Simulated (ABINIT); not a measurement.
# A GW chain in ABINIT: BeSe (F-43m), part 3 of 3

How does a plane-wave GW calculation on BeSe (F-43m) run from the first input to the gap?

ABINIT 10.8.3; PBE and many-body steps on it, plane waves. Known limits of the many-body steps: not at the basis limit; exchange with frozen shells missing; no spin-orbit coupling; coarse k mesh.

So far. Step 4 (Empty states on the mesh, 4×4×4 mesh, 32 bands): On this mesh the gap is 2.536 eV. Step 5 (Screening, 4×4×4 mesh, 28 bands, screening to 87.1 eV): Local fields lower ε∞ by 12 %. On a Γ-centred mesh this coarse the value itself is usually too large, while a short band sum pulls it down.

The database entry behind the starting cell differs from later determinations by our own check (about 1.3 % short), so it need not match the best structure at ambient conditions.

**6. Self-energy, 4×4×4 mesh, 28 bands, screening to 87.1 eV**

The self-energy is evaluated for the states that the input lists, and the levels follow from it, in one-shot runs by the linearised quasiparticle equation.

This step: G0W0 on PBE, plane waves, norm-conserving pseudopotentials.

Contents of run.abi:

```
acell 3*1.0 Angstrom
rprim 
  -0.000000000000 2.535000000000 2.535000000000
  2.535000000000 0.000000000000 2.535000000000
  2.535000000000 2.535000000000 -0.000000000000
ntypat 2
znucl 4 34
natom 2
typat 1 2
xred 
  0.000000000000 0.000000000000 0.000000000000
  0.250000000000 0.250000000000 0.250000000000
pp_dirpath "pseudos"
pseudos "Be.upf, Se.upf"
ecut 39
ngkpt 4 4 4
nshiftk 1
shiftk 0 0 0
kptopt 1
chksymbreak 0
istwfk *1
occopt 1
irdwfk 1
optdriver 4
nband 28
gwcalctyp 0
ecutsigx 39
symsigma 1
nkptgw 2
kptgw 
  0.0000000000 0.0000000000 0.0000000000
  0.5000000000 0.5000000000 0.0000000000
bdgw 
  8 14
  9 12
ecuteps 3.2
irdscr 1
ppmodel 1
indata_prefix "in"
outdata_prefix "out"
tmpdata_prefix "tmp"
```

Run with:

```sh
OMP_NUM_THREADS=1 mpirun -n 4 abinit run.abi > log
```

Numbers of over 12 decimals in the logs are rounded to 6 here.

The program printed:

```text
.Version 10.8.3 of ABINIT. v10.8.2 released Aug 2026.

 Symmetries : space group F-4 3 m (#216); Bravais cF (face-center cubic)
[... echo of the input left out ...]
== DATASET  1 ==================================================================
-   mpi_nproc: 4, omp_nthreads: 1 (-1 if OMP is not activated)

--- !DatasetInfo
iteration_state: {dtset: 1, }
dimensions: {natom: 2, nkpt: 8, mband: 28, nsppol: 1, nspinor: 1, nspden: 1, mpw: 2637, }
cutoff_energies: {ecut:  39.0, pawecutdg:  -1.0, }
electrons: {nelect:   2.00000000E+01, charge:   0.00000000E+00, occopt:   1.00000000E+00, tsmear:   1.00000000E-02, }

 SIGMA: Calculation of the GW corrections

 Based on a program developped by R.W. Godby, V. Olevano, G. Onida, and L. Reining.
 Incorporated in ABINIT by V. Olevano, G.-M. Rignanese, and M. Torrent.
.Using double precision arithmetic ; gwpc =  8

[... cell and pseudopotentials left out ...]
--------------------------------------------------------------------------------

 ==== K-mesh for the wavefunctions ====
 Number of points in the irreducible wedge :     8
[... list of points left out ...]
 Together with 24 symmetry operations and time-reversal symmetry
 yields    64 points in the full Brillouin Zone.

 ==== Q-mesh for screening function ====
 Number of points in the irreducible wedge :     8
[... list of points left out ...]
 Together with 24 symmetry operations and time-reversal symmetry
 yields    64 points in the full Brillouin Zone.

 vcoul_init : cutoff-mode = AUXILIARY_FUNCTION
 q-points for optical limit:   1
     1)      0.000010    0.000020    0.000030
 setmesh: FFT mesh size selected  =    40x   40x   40
          total number of points  =        64000

 Number of electrons calculated from density =   20.0000; Expected =   20.0000
 average of density, n =  0.090964
 r_s =    1.3794
 omega_plasma =   29.0931 [eV]

 === KS Band Gaps ===
  >>>> For spin  1
   Minimum direct gap =   4.6980 [eV], located at k-point      :   0.0000  0.0000  0.0000
   Fundamental gap    =   2.5364 [eV], Top of valence bands at :   0.0000  0.0000  0.0000
                                       Bottom of conduction at :   0.5000  0.5000  0.0000
 SIGMA fundamental parameters:
 PLASMON POLE MODEL  1
 number of plane-waves for SigmaX                 2637
 number of plane-waves for SigmaC and W             59
 number of plane-waves for wavefunctions          2637
 number of bands                                    28
 number of independent spin polarizations            1
 number of spinorial components                      1
 number of k-points in IBZ                           8
 number of q-points in IBZ                           8
 number of symmetry operations                      24
 number of k-points in BZ                           64
 number of q-points in BZ                           64
 number of frequencies for dSigma/dE                 9
 frequency step for dSigma/dE [eV]                0.25
 number of omega for Sigma on real axis              0
 max omega for Sigma on real axis  [eV]           0.00
 zcut for avoiding poles [eV]                     0.10

 EPSILON^-1 parameters (SCR file):
 dimension of the eps^-1 matrix on file             59
 dimension of the eps^-1 matrix used                59
 number of plane-waves for wavefunctions          2637
 number of bands                                    28
 number of q-points in IBZ                           8
 number of frequencies                               2
 number of real frequencies                          1
 number of imag frequencies                          1

 matrix elements of self-energy operator (all in [eV])

 Perturbative Calculation

--- !SelfEnergy_ee
iteration_state: {dtset: 1, }
kpoint     : [   0.000,    0.000,    0.000, ]
spin       : 1
KS_gap     :    4.698
QP_gap     :    6.425
Delta_QP_KS:    1.727
data: !SigmaeeData |
     Band     E0 <VxcDFT>   SigX SigC(E0)      Z dSigC/dE  Sig(E)    E-E0       E
        8   4.095 -14.348 -18.023   2.443   0.816  -0.226 -15.353  -1.005   3.090
        9   4.095 -14.348 -18.023   2.443   0.816  -0.226 -15.353  -1.005   3.090
       10   4.095 -14.348 -18.023   2.443   0.816  -0.226 -15.353  -1.005   3.090
       11   8.793 -12.390  -7.761  -3.750   0.822  -0.216 -11.668   0.722   9.515
       12   9.119 -10.924  -5.780  -3.645   0.819  -0.222  -9.698   1.226  10.345
       13   9.119 -10.924  -5.780  -3.645   0.819  -0.222  -9.698   1.226  10.345
       14   9.119 -10.924  -5.780  -3.645   0.819  -0.222  -9.698   1.226  10.345

--- !SelfEnergy_ee
iteration_state: {dtset: 1, }
kpoint     : [   0.500,    0.500,    0.000, ]
spin       : 1
KS_gap     :    5.347
QP_gap     :    7.081
Delta_QP_KS:    1.734
data: !SigmaeeData |
     Band     E0 <VxcDFT>   SigX SigC(E0)      Z dSigC/dE  Sig(E)    E-E0       E
        9   1.285 -12.815 -17.053   2.906   0.799  -0.251 -13.880  -1.065   0.220
       10   1.285 -12.815 -17.053   2.906   0.799  -0.251 -13.880  -1.065   0.220
       11   6.631  -9.438  -5.262  -3.372   0.831  -0.203  -8.769   0.669   7.300
       12   8.295 -10.266  -5.601  -3.467   0.827  -0.210  -9.276   0.991   9.285

== END DATASET(S) ==============================================================
================================================================================

 -outvars: echo values of variables after computation  --------
           etotal      0.0000000000E+00
            nband          28
             nkpt           8
          spgroup         216
 [... the other variables as echoed above ...]

 Calculation completed.
```

Wall time 2.7 s (4 MPI ranks of Arm Neoverse V1, shared host); peak memory 0.14 GiB.

This step gave:

```
G0W0 gap on the points computed              : 4.21 eV
starting gap on the mesh                     : 2.536 eV
k of the valence top                         : 0, 0, 0
k of the conduction bottom                   : 0.5, 0.5, 0
Z at the valence top                         : 0.816
Z at the conduction bottom                   : 0.831
least direct G0W0 gap on the computed points : 6.425 eV
```

The gap on the mesh goes from 2.54 eV to 4.21 eV, a correction of +1.67 eV.

Limits: finite bands, cutoff and mesh; exchange with frozen shells missing; no spin-orbit coupling; coarse k mesh. v1 is the top filled band, c1 the lowest empty one. The levels before and after the correction (eV, zero at the valence-band top of each column):

```
           conduction bottom  valence top
Kohn-Sham               2.54         0.00
     G0W0               4.21         0.00
```

```csv
,level,energy (eV)
Kohn-Sham,Γ v3-v1,0.000
Kohn-Sham,Γ c1,4.698
Kohn-Sham,Γ c2-c4,5.024
Kohn-Sham,(0.5 0.5 0) v2-v1,-2.810
Kohn-Sham,(0.5 0.5 0) c1,2.536
Kohn-Sham,(0.5 0.5 0) c2,4.200
G0W0,Γ v3-v1,0.000
G0W0,Γ c1,6.425
G0W0,Γ c2-c4,7.255
G0W0,(0.5 0.5 0) v2-v1,-2.870
G0W0,(0.5 0.5 0) c1,4.210
G0W0,(0.5 0.5 0) c2,6.195
```

**7. Where the time went**

Times are wall times on 4 MPI ranks of Arm Neoverse V1, shared host, good to a factor of about two.

| step | time | share | memory (GiB) |
| --- | --- | --- | --- |
| ground state | 13 s | 37 % | 0.29 |
| bands along the symmetry lines | 10 s | 29 % | 0.27 |
| empty states on the mesh | 4.9 s | 14 % | 0.25 |
| screening | 4.5 s | 13 % | 0.39 |
| self-energy | 2.7 s | 8 % | 0.14 |

**8. Summary of results**

```
PBE gap              : 2.54 eV, indirect
G0W0 gap on the mesh : 4.21 eV
GW settings          : 4×4×4 mesh, 28 bands, screening to 87.1 eV, Godby-Needs plasmon pole
known limits         : not at the basis limit; exchange with frozen shells missing; no spin-orbit coupling; coarse k mesh
```

What this shows: G0W0 moves the gap on the mesh from 2.54 eV to 4.21 eV (+1.67 eV), with Z of 0.82 and 0.83 at the edges. Local fields lower the RPA ε∞ on this mesh from 7.89 to 6.91; a Γ-centred mesh this coarse tends to raise both, most where the direct gap is narrow, while a short band sum lowers them. Only 2 of the mesh's irreducible points were corrected, so a valley elsewhere could overtake. Bands and cutoff are finite, so the gap is not at the basis limit. The miss can reach some tenths of an eV and take either sign; the mesh is an error of its own. In the G0W0 run levels were corrected at 2 k points alone, so a gap called «on the mesh» is the least over those, and an edge elsewhere would be missed. The 4×4×4 mesh is coarse for this cell, which bears on the long-range parts of exchange and screening. The norm-conserving file of at least one element keeps a d shell over frozen s and p shells of the same row. Exchange with those shells is missing from the self-energy, an error of 0.3 to 0.9 eV in cases checked, whose sign depends on which edge lies on those atoms. The many-body steps are scalar-relativistic: spin-orbit coupling is not in them.

[Paths, hosts, dates, memory and timing lines, banners, echoed tables and standing remarks are left out of the program output.]

[Logs are printed without paths, hosts, clocks, repeated set-up lines and the standing remarks that a program may print on its own settings, such as how far it seeks lower states.]

[Runs of the session that timed out or met a known fault of the program may be left out.]

[Hosts, paths, dates, database ids (printed as entryN), source tags and the programs' standing remarks are cut or masked in the printed files.]

[G0W0 gaps are taken among the corrected bands and points alone; a level outside them can change the order at an edge.]

[Where the unnamed code stands beside ABINIT at settings called matched, ABINIT's density can come from a denser mesh and the files from another edition; pairs whose starting gaps differed by over 0.03 eV were left out, so agreement reads better than it is.]
